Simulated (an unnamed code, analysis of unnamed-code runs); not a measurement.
# LaVO4 (I4_1/amd): the host for defect calculations, part 2 of 2

Aim: the runs on the perfect crystal LaVO4 (I4_1/amd) that a defect calculation needs first.

unnamed code; plane-wave PAW DFT, PBEsol; single point of the host's primitive cell on a dense mesh (the session's first sound run).

So far: Starting point; Primitive cell on a dense mesh; Self-consistent run; Defect free supercell relaxed from its symmetric sites.

### 5. Defect free supercell relaxed from displaced atoms

This step: plane-wave PAW DFT, PBEsol; relaxation of the defect-free supercell from random displacements, a test of the host's stability (unnamed code).

pristine.rattled/input.yaml reads:

```yaml
crystal:
  lattice:
    - [0.0, 7.4320012481, 6.4878308426]
    - [7.4320012481, 0.0, 6.4878308426]
    - [7.4320012481, 7.4320012481, 0.0]
  atoms:
    - { symbol: La, position: [0.0, 0.0, 0.0] }
    - { symbol: La, position: [0.25, 0.25, 0.25] }
    - { symbol: La, position: [0.5, 0.5, 0.5] }
    - { symbol: La, position: [0.75, 0.75, 0.75] }
    - { symbol: La, position: [0.125, 0.625, 0.875] }
    - { symbol: La, position: [0.375, 0.875, 0.125] }
    - { symbol: La, position: [0.625, 0.125, 0.375] }
    - { symbol: La, position: [0.875, 0.375, 0.625] }
    - { symbol: V, position: [0.125, 0.625, 0.375] }
    - { symbol: V, position: [0.375, 0.875, 0.625] }
    - { symbol: V, position: [0.625, 0.125, 0.875] }
    - { symbol: V, position: [0.875, 0.375, 0.125] }
    - { symbol: V, position: [0.0, 0.0, 0.5] }
    - { symbol: V, position: [0.25, 0.25, 0.75] }
    - { symbol: V, position: [0.5, 0.5, 0.0] }
    - { symbol: V, position: [0.75, 0.75, 0.25] }
    - { symbol: O, position: [0.0047490311, 0.8272609741, 0.6727390259] }
    - { symbol: O, position: [0.2547490311, 0.0772609741, 0.9227390259] }
    - { symbol: O, position: [0.5047490311, 0.3272609741, 0.1727390259] }
    - { symbol: O, position: [0.7547490311, 0.5772609741, 0.4227390259] }
    - { symbol: O, position: [0.1297490311, 0.4522609741, 0.3702509689] }
    - { symbol: O, position: [0.3797490311, 0.7022609741, 0.6202509689] }
    - { symbol: O, position: [0.6297490311, 0.9522609741, 0.8702509689] }
    - { symbol: O, position: [0.8797490311, 0.2022609741, 0.1202509689] }
    - { symbol: O, position: [0.2022609741, 0.8797490311, 0.7977390259] }
    - { symbol: O, position: [0.4522609741, 0.1297490311, 0.0477390259] }
    - { symbol: O, position: [0.7022609741, 0.3797490311, 0.2977390259] }
    - { symbol: O, position: [0.9522609741, 0.6297490311, 0.5477390259] }
    - { symbol: O, position: [0.0772609741, 0.2547490311, 0.7452509689] }
    - { symbol: O, position: [0.3272609741, 0.5047490311, 0.9952509689] }
    - { symbol: O, position: [0.5772609741, 0.7547490311, 0.2452509689] }
    - { symbol: O, position: [0.8272609741, 0.0047490311, 0.4952509689] }
    - { symbol: O, position: [0.2452509689, 0.4227390259, 0.7547490311] }
    - { symbol: O, position: [0.4952509689, 0.6727390259, 0.0047490311] }
    - { symbol: O, position: [0.7452509689, 0.9227390259, 0.2547490311] }
    - { symbol: O, position: [0.9952509689, 0.1727390259, 0.5047490311] }
    - { symbol: O, position: [0.1202509689, 0.7977390259, 0.2022609741] }
    - { symbol: O, position: [0.3702509689, 0.0477390259, 0.4522609741] }
    - { symbol: O, position: [0.6202509689, 0.2977390259, 0.7022609741] }
    - { symbol: O, position: [0.8702509689, 0.5477390259, 0.9522609741] }
    - { symbol: O, position: [0.0477390259, 0.3702509689, 0.1297490311] }
    - { symbol: O, position: [0.2977390259, 0.6202509689, 0.3797490311] }
    - { symbol: O, position: [0.5477390259, 0.8702509689, 0.6297490311] }
    - { symbol: O, position: [0.7977390259, 0.1202509689, 0.8797490311] }
    - { symbol: O, position: [0.1727390259, 0.9952509689, 0.3272609741] }
    - { symbol: O, position: [0.4227390259, 0.2452509689, 0.5772609741] }
    - { symbol: O, position: [0.6727390259, 0.4952509689, 0.8272609741] }
    - { symbol: O, position: [0.9227390259, 0.7452509689, 0.0772609741] }
basis:
  ecutwfc: 420
  xc_grid: 2
hamiltonian:
  xc: pbesol
kpoints:
  mp_grid: { grid: [1, 1, 1] }
scf:
  occupations: { method: fermi_dirac, width: 0.01 }
  max_iter: 80
output:
  forces: true
relax:
  f_tol: 0.01
  max_steps: 120
  random_displacement: { amplitude: 0.08, seed: 8208 }
checkpoint:
  write: "../pristine.rattled.run"
  compress: false
  write_wavefunctions: false
  write_every: 100000
```

Run with:

```
> dft run input.yaml --threads 4 --pin off --max-ram 7536MiB --backend cpu --events-out ev --progress --plain --runs-dir out
```

Numbers of over 12 decimals in the logs are rounded to 6 here.

The log of the run:

```text
[...]
Crystal: 48 atoms, lattice volume = 716.706 Å³
Basis set: ecut = 420 eV, 14005 PW (Γ), exchange–correlation on 144×144×144 points (8 copies of the dense FFT grid, shifted against one another)
Bands: 240, of which v1, the nominal top of the filled ones, is band 192 counted from 1 (191 counted from 0)
Symmetry: 1 space group operations
k-points: 1
[...]
SCF iter   1: F=—  HF=-90383.778149 eV  |F-HF|=—  |Δ(HF+E_count)|=         —  Δρ=1.67e-2  dr2=1.81e0  ethr=1.77e-3  ⟨swp⟩=6.0  Hψ=911  notcnv=0  defer=28
[...]
SCF iter  10: F=-90383.438080 eV  HF=-90383.438079 eV  |F-HF|=5.44e-7  |Δ(HF+E_count)|=   2.10e-6  Δρ=1.25e-5  dr2=1.46e-6  ethr=6.51e-10  ⟨swp⟩=3.0  Hψ=628  notcnv=0
SCF 1 converged in 10 iterations: F = -90383.438080 eV  dr2 = 1.46e-6
[...]
relax step   1: F+E_penalty+E_count = -90383.43807995 eV  Δ(F+E_penalty+E_count) = +0.000e0 eV  max|allowed force component| = 4.860e0 eV/Å  Δτ_max = 0.0000 Å  (10 SCF iters, dr2 threshold 2.50e-6 eV, accepted)
[... the SCF cycles and remarks between the steps are left out from here to the last step ...]
relax step   2: F+E_penalty+E_count = -90384.83463967 eV  Δ(F+E_penalty+E_count) = -1.397e0 eV  max|allowed force component| = 2.093e0 eV/Å  Δτ_max = 0.1998 Å  (9 SCF iters, dr2 threshold 1.00e-4 eV, accepted)
relax step   3: F+E_penalty+E_count = -90385.71849552 eV  Δ(F+E_penalty+E_count) = -8.839e-1 eV  max|allowed force component| = 3.158e-1 eV/Å  Δτ_max = 0.2000 Å  (9 SCF iters, dr2 threshold 1.00e-4 eV, accepted)
relax step   4: F+E_penalty+E_count = -90385.81537127 eV  Δ(F+E_penalty+E_count) = -9.688e-2 eV  max|allowed force component| = 1.588e-2 eV/Å  Δτ_max = 0.1017 Å  (8 SCF iters, dr2 threshold 6.23e-6 eV, accepted)
relax step   5: F+E_penalty+E_count = -90385.82166211 eV  Δ(F+E_penalty+E_count) = -6.291e-3 eV  max|allowed force component| = 3.733e-3 eV/Å  Δτ_max = 0.0279 Å  (9 SCF iters, accepted)
SCF iter   1: F=—  HF=-90385.825252 eV  |F-HF|=—  |Δ(HF+E_count)|=         —  Δρ=1.97e-3  dr2=1.29e-2  ethr=3.33e-5  ⟨swp⟩=4.0  Hψ=484  notcnv=0  defer=39
[...]
SCF iter   9: F=-90385.822487 eV  HF=-90385.822487 eV  |F-HF|=8.12e-9  |Δ(HF+E_count)|=   1.37e-8  Δρ=1.29e-6  dr2=1.33e-8  ethr=2.60e-11  ⟨swp⟩=2.0  Hψ=713  notcnv=0
SCF 6 converged in 9 iterations: F = -90385.822487 eV  dr2 = 1.33e-8
relax step   6: F+E_penalty+E_count = -90385.82248716 eV  Δ(F+E_penalty+E_count) = -8.250e-4 eV  max|allowed force component| = 7.430e-3 eV/Å  Δτ_max = 0.0148 Å  (9 SCF iters, accepted)
SCF converged after 9 iterations
Free energy (F): -90385.822487 eV
[...]
Internal energy: -90385.822487 eV  (E = F + TS)
E sigma→0 (E₀):  -90385.822487 eV
Fermi energy:    7.433073 eV
[...]
--- Forces (eV/Å), atoms counted from 1 ---
  atom   1  La     0.00066061    -0.00112380    -0.00169509
  atom   2  La     0.00072525     0.00425182     0.00129754
  atom   3  La     0.00446518    -0.00210754     0.00106556
  atom   4  La    -0.00035919     0.00062195     0.00086141
  atom   5  La     0.00012565    -0.00238925     0.00386365
  atom   6  La    -0.00007520    -0.00146536    -0.00167659
  atom   7  La    -0.00009935    -0.00447681    -0.00184537
  atom   8  La     0.00065731    -0.00146709    -0.00079680
  atom   9  V     -0.00017744     0.00039634     0.00355328
  atom  10  V     -0.00132073    -0.00371195    -0.00285994
  atom  11  V      0.00036629     0.00299897     0.00418383
  atom  12  V     -0.00287351    -0.00307908    -0.00096790
  atom  13  V      0.00073473     0.00742992    -0.00084454
  atom  14  V     -0.00131123     0.00280233     0.00161441
  atom  15  V     -0.00051333     0.00468111    -0.00128397
  atom  16  V     -0.00473042     0.00364545    -0.00734182
  atom  17  O     -0.00054045    -0.00400536     0.00206545
  atom  18  O      0.00012373     0.00046764    -0.00301944
  atom  19  O     -0.00187073    -0.00248037     0.00061476
  atom  20  O     -0.00195428    -0.00134138     0.00261530
  atom  21  O      0.00082778    -0.00111898    -0.00036142
  atom  22  O      0.00102106     0.00287956    -0.00076492
  atom  23  O     -0.00103171     0.00161807     0.00081597
  atom  24  O      0.00018270     0.00259952     0.00010028
  atom  25  O      0.00131362     0.00202584     0.00037999
  atom  26  O      0.00099855     0.00107001    -0.00163332
  atom  27  O      0.00091163     0.00173777     0.00286212
  atom  28  O      0.00073703     0.00081556    -0.00278013
  atom  29  O      0.00022462    -0.00186829    -0.00107620
  atom  30  O     -0.00074896    -0.00446588    -0.00242742
  atom  31  O     -0.00136083    -0.00219190     0.00182963
  atom  32  O     -0.00013800    -0.00468109    -0.00422020
  atom  33  O     -0.00060213     0.00029358    -0.00247558
  atom  34  O      0.00302159    -0.00071541     0.00146795
  atom  35  O      0.00387721     0.00060256     0.00224392
  atom  36  O      0.00013202    -0.00199366     0.00206142
  atom  37  O     -0.00045248    -0.00144486     0.00068899
  atom  38  O      0.00021343     0.00048712     0.00134165
  atom  39  O     -0.00103954    -0.00067890    -0.00160805
  atom  40  O      0.00077588     0.00192118    -0.00110693
  atom  41  O     -0.00016435     0.00191392     0.00172377
  atom  42  O     -0.00041919     0.00145747     0.00105918
  atom  43  O     -0.00013834     0.00290158     0.00284944
  atom  44  O      0.00009969    -0.00247470    -0.00096145
  atom  45  O     -0.00060742    -0.00166987     0.00048520
  atom  46  O     -0.00025821     0.00083184    -0.00065326
  atom  47  O      0.00037272    -0.00027419    -0.00143314
  atom  48  O      0.00022442     0.00076577     0.00218882
  max |Σ_I F_I| component: 8.85e-6 eV/Å
--- Relaxed structure (6 steps of the walk, 6 accepted, 0 SCFs on fresh bases) ---
  F+E_penalty+E_count = -90385.82248716 eV   max|allowed force component| = 7.430e-3 eV/Å
  atoms:
    - { symbol: La, position: [-0.000718, -3.7011227938777054e-5, -0.000272] }
    - { symbol: La, position: [0.249246, 0.249938, 0.249739] }
    - { symbol: La, position: [0.499273, 0.499940, 0.499747] }
    - { symbol: La, position: [0.749256, 0.749930, 0.749747] }
    - { symbol: La, position: [0.124236, 0.624911, 0.874824] }
    - { symbol: La, position: [0.374280, 0.874931, 0.124754] }
    - { symbol: La, position: [0.624272, 0.124926, 0.374815] }
    - { symbol: La, position: [0.874281, 0.374928, 0.624753] }
    - { symbol: V, position: [0.124259, 0.624929, 0.374712] }
    - { symbol: V, position: [0.374207, 0.874974, 0.624760] }
    - { symbol: V, position: [0.624244, 0.124953, 0.874708] }
    - { symbol: V, position: [0.874179, 0.374985, 0.124778] }
    - { symbol: V, position: [-0.000680, -0.000126, 0.499792] }
    - { symbol: V, position: [0.249215, 0.250033, 0.749752] }
    - { symbol: V, position: [0.499314, 0.499897, -0.000233] }
    - { symbol: V, position: [0.749189, 0.750032, 0.249792] }
    - { symbol: O, position: [0.003730, 0.827079, 0.672628] }
    - { symbol: O, position: [0.253759, 0.077254, 0.922520] }
    - { symbol: O, position: [0.503745, 0.327143, 0.172607] }
    - { symbol: O, position: [0.753654, 0.577255, 0.422624] }
    - { symbol: O, position: [0.128749, 0.452099, 0.370278] }
    - { symbol: O, position: [0.378674, 0.702247, 0.620191] }
    - { symbol: O, position: [0.628635, 0.952200, 0.870218] }
    - { symbol: O, position: [0.878680, 0.202245, 0.120204] }
    - { symbol: O, position: [0.201378, 0.879445, 0.797546] }
    - { symbol: O, position: [0.451461, 0.129488, 0.047477] }
    - { symbol: O, position: [0.701353, 0.379418, 0.297572] }
    - { symbol: O, position: [0.951467, 0.629499, 0.547459] }
    - { symbol: O, position: [0.076426, 0.254471, 0.745303] }
    - { symbol: O, position: [0.326518, 0.504407, 0.995283] }
    - { symbol: O, position: [0.576378, 0.754465, 0.245366] }
    - { symbol: O, position: [0.826556, 0.004426, 0.495241] }
    - { symbol: O, position: [0.244783, 0.422834, 0.754196] }
    - { symbol: O, position: [0.494829, 0.672679, 0.004251] }
    - { symbol: O, position: [0.744771, 0.922831, 0.254188] }
    - { symbol: O, position: [0.994813, 0.172633, 0.504334] }
    - { symbol: O, position: [0.119815, 0.797727, 0.201902] }
    - { symbol: O, position: [0.369742, 0.047769, 0.451974] }
    - { symbol: O, position: [0.619815, 0.297790, 0.701925] }
    - { symbol: O, position: [0.869743, 0.547773, 0.951968] }
    - { symbol: O, position: [0.046961, 0.370447, 0.129313] }
    - { symbol: O, position: [0.297020, 0.620442, 0.379236] }
    - { symbol: O, position: [0.546994, 0.870447, 0.629280] }
    - { symbol: O, position: [0.797052, 0.120376, 0.879244] }
    - { symbol: O, position: [0.172139, 0.995386, 0.327015] }
    - { symbol: O, position: [0.421996, 0.245513, 0.576964] }
    - { symbol: O, position: [0.672132, 0.495418, 0.826973] }
    - { symbol: O, position: [0.921957, 0.745437, 0.077028] }
```

Run time: 23 s. Hardware: 4 threads of Arm Neoverse V2, shared host; peak memory 0.97 GiB.

Step by step:

```
step  energy less that of the first step (eV)  largest force component (eV/Å)
   1                                   0.0000                          4.8595
   2                                  -1.3966                          2.0935
   3                                  -2.2804                          0.3158
   4                                  -2.3773                          0.0159
   5                                  -2.3836                          0.0037
   6                                  -2.3844                          0.0074
```

The relaxation ends 50 meV an atom lower than the displaced start, with a largest force component of 0.0074 eV/Å.

### 6. Outcome

```yaml
supercell_relaxed_in_its_symmetry_less_the_displaced_and_relaxed_one: 0.000 eV
energy_an_atom_at_the_zone_centre_alone_less_that_on_the_dense_mesh: -0.002 eV
```

In words: Step 5: The energy fell by 2.384 eV from the randomly displaced start; the atoms end within 0.005 Å of the sites as typed, once the mean shift is taken out. The displaced cell ends within 0.01 eV of the symmetric one relaxed in its symmetry, so no lower structure shows in this supercell. All at zero temperature.

[Logs are printed without paths, hosts, clocks, repeated set-up lines and the standing remarks that a program may print on its own settings, such as how far it seeks lower states.]

[Hosts, paths, dates, database ids (printed as entryN), source tags and the programs' standing remarks are cut or masked in the printed files.]

[Runs of the host that timed out are not shown.]

[For some hosts the program warned that the k-mesh of the response run may be too coarse for force constants and the static dielectric constant; such warnings are not always shown.]
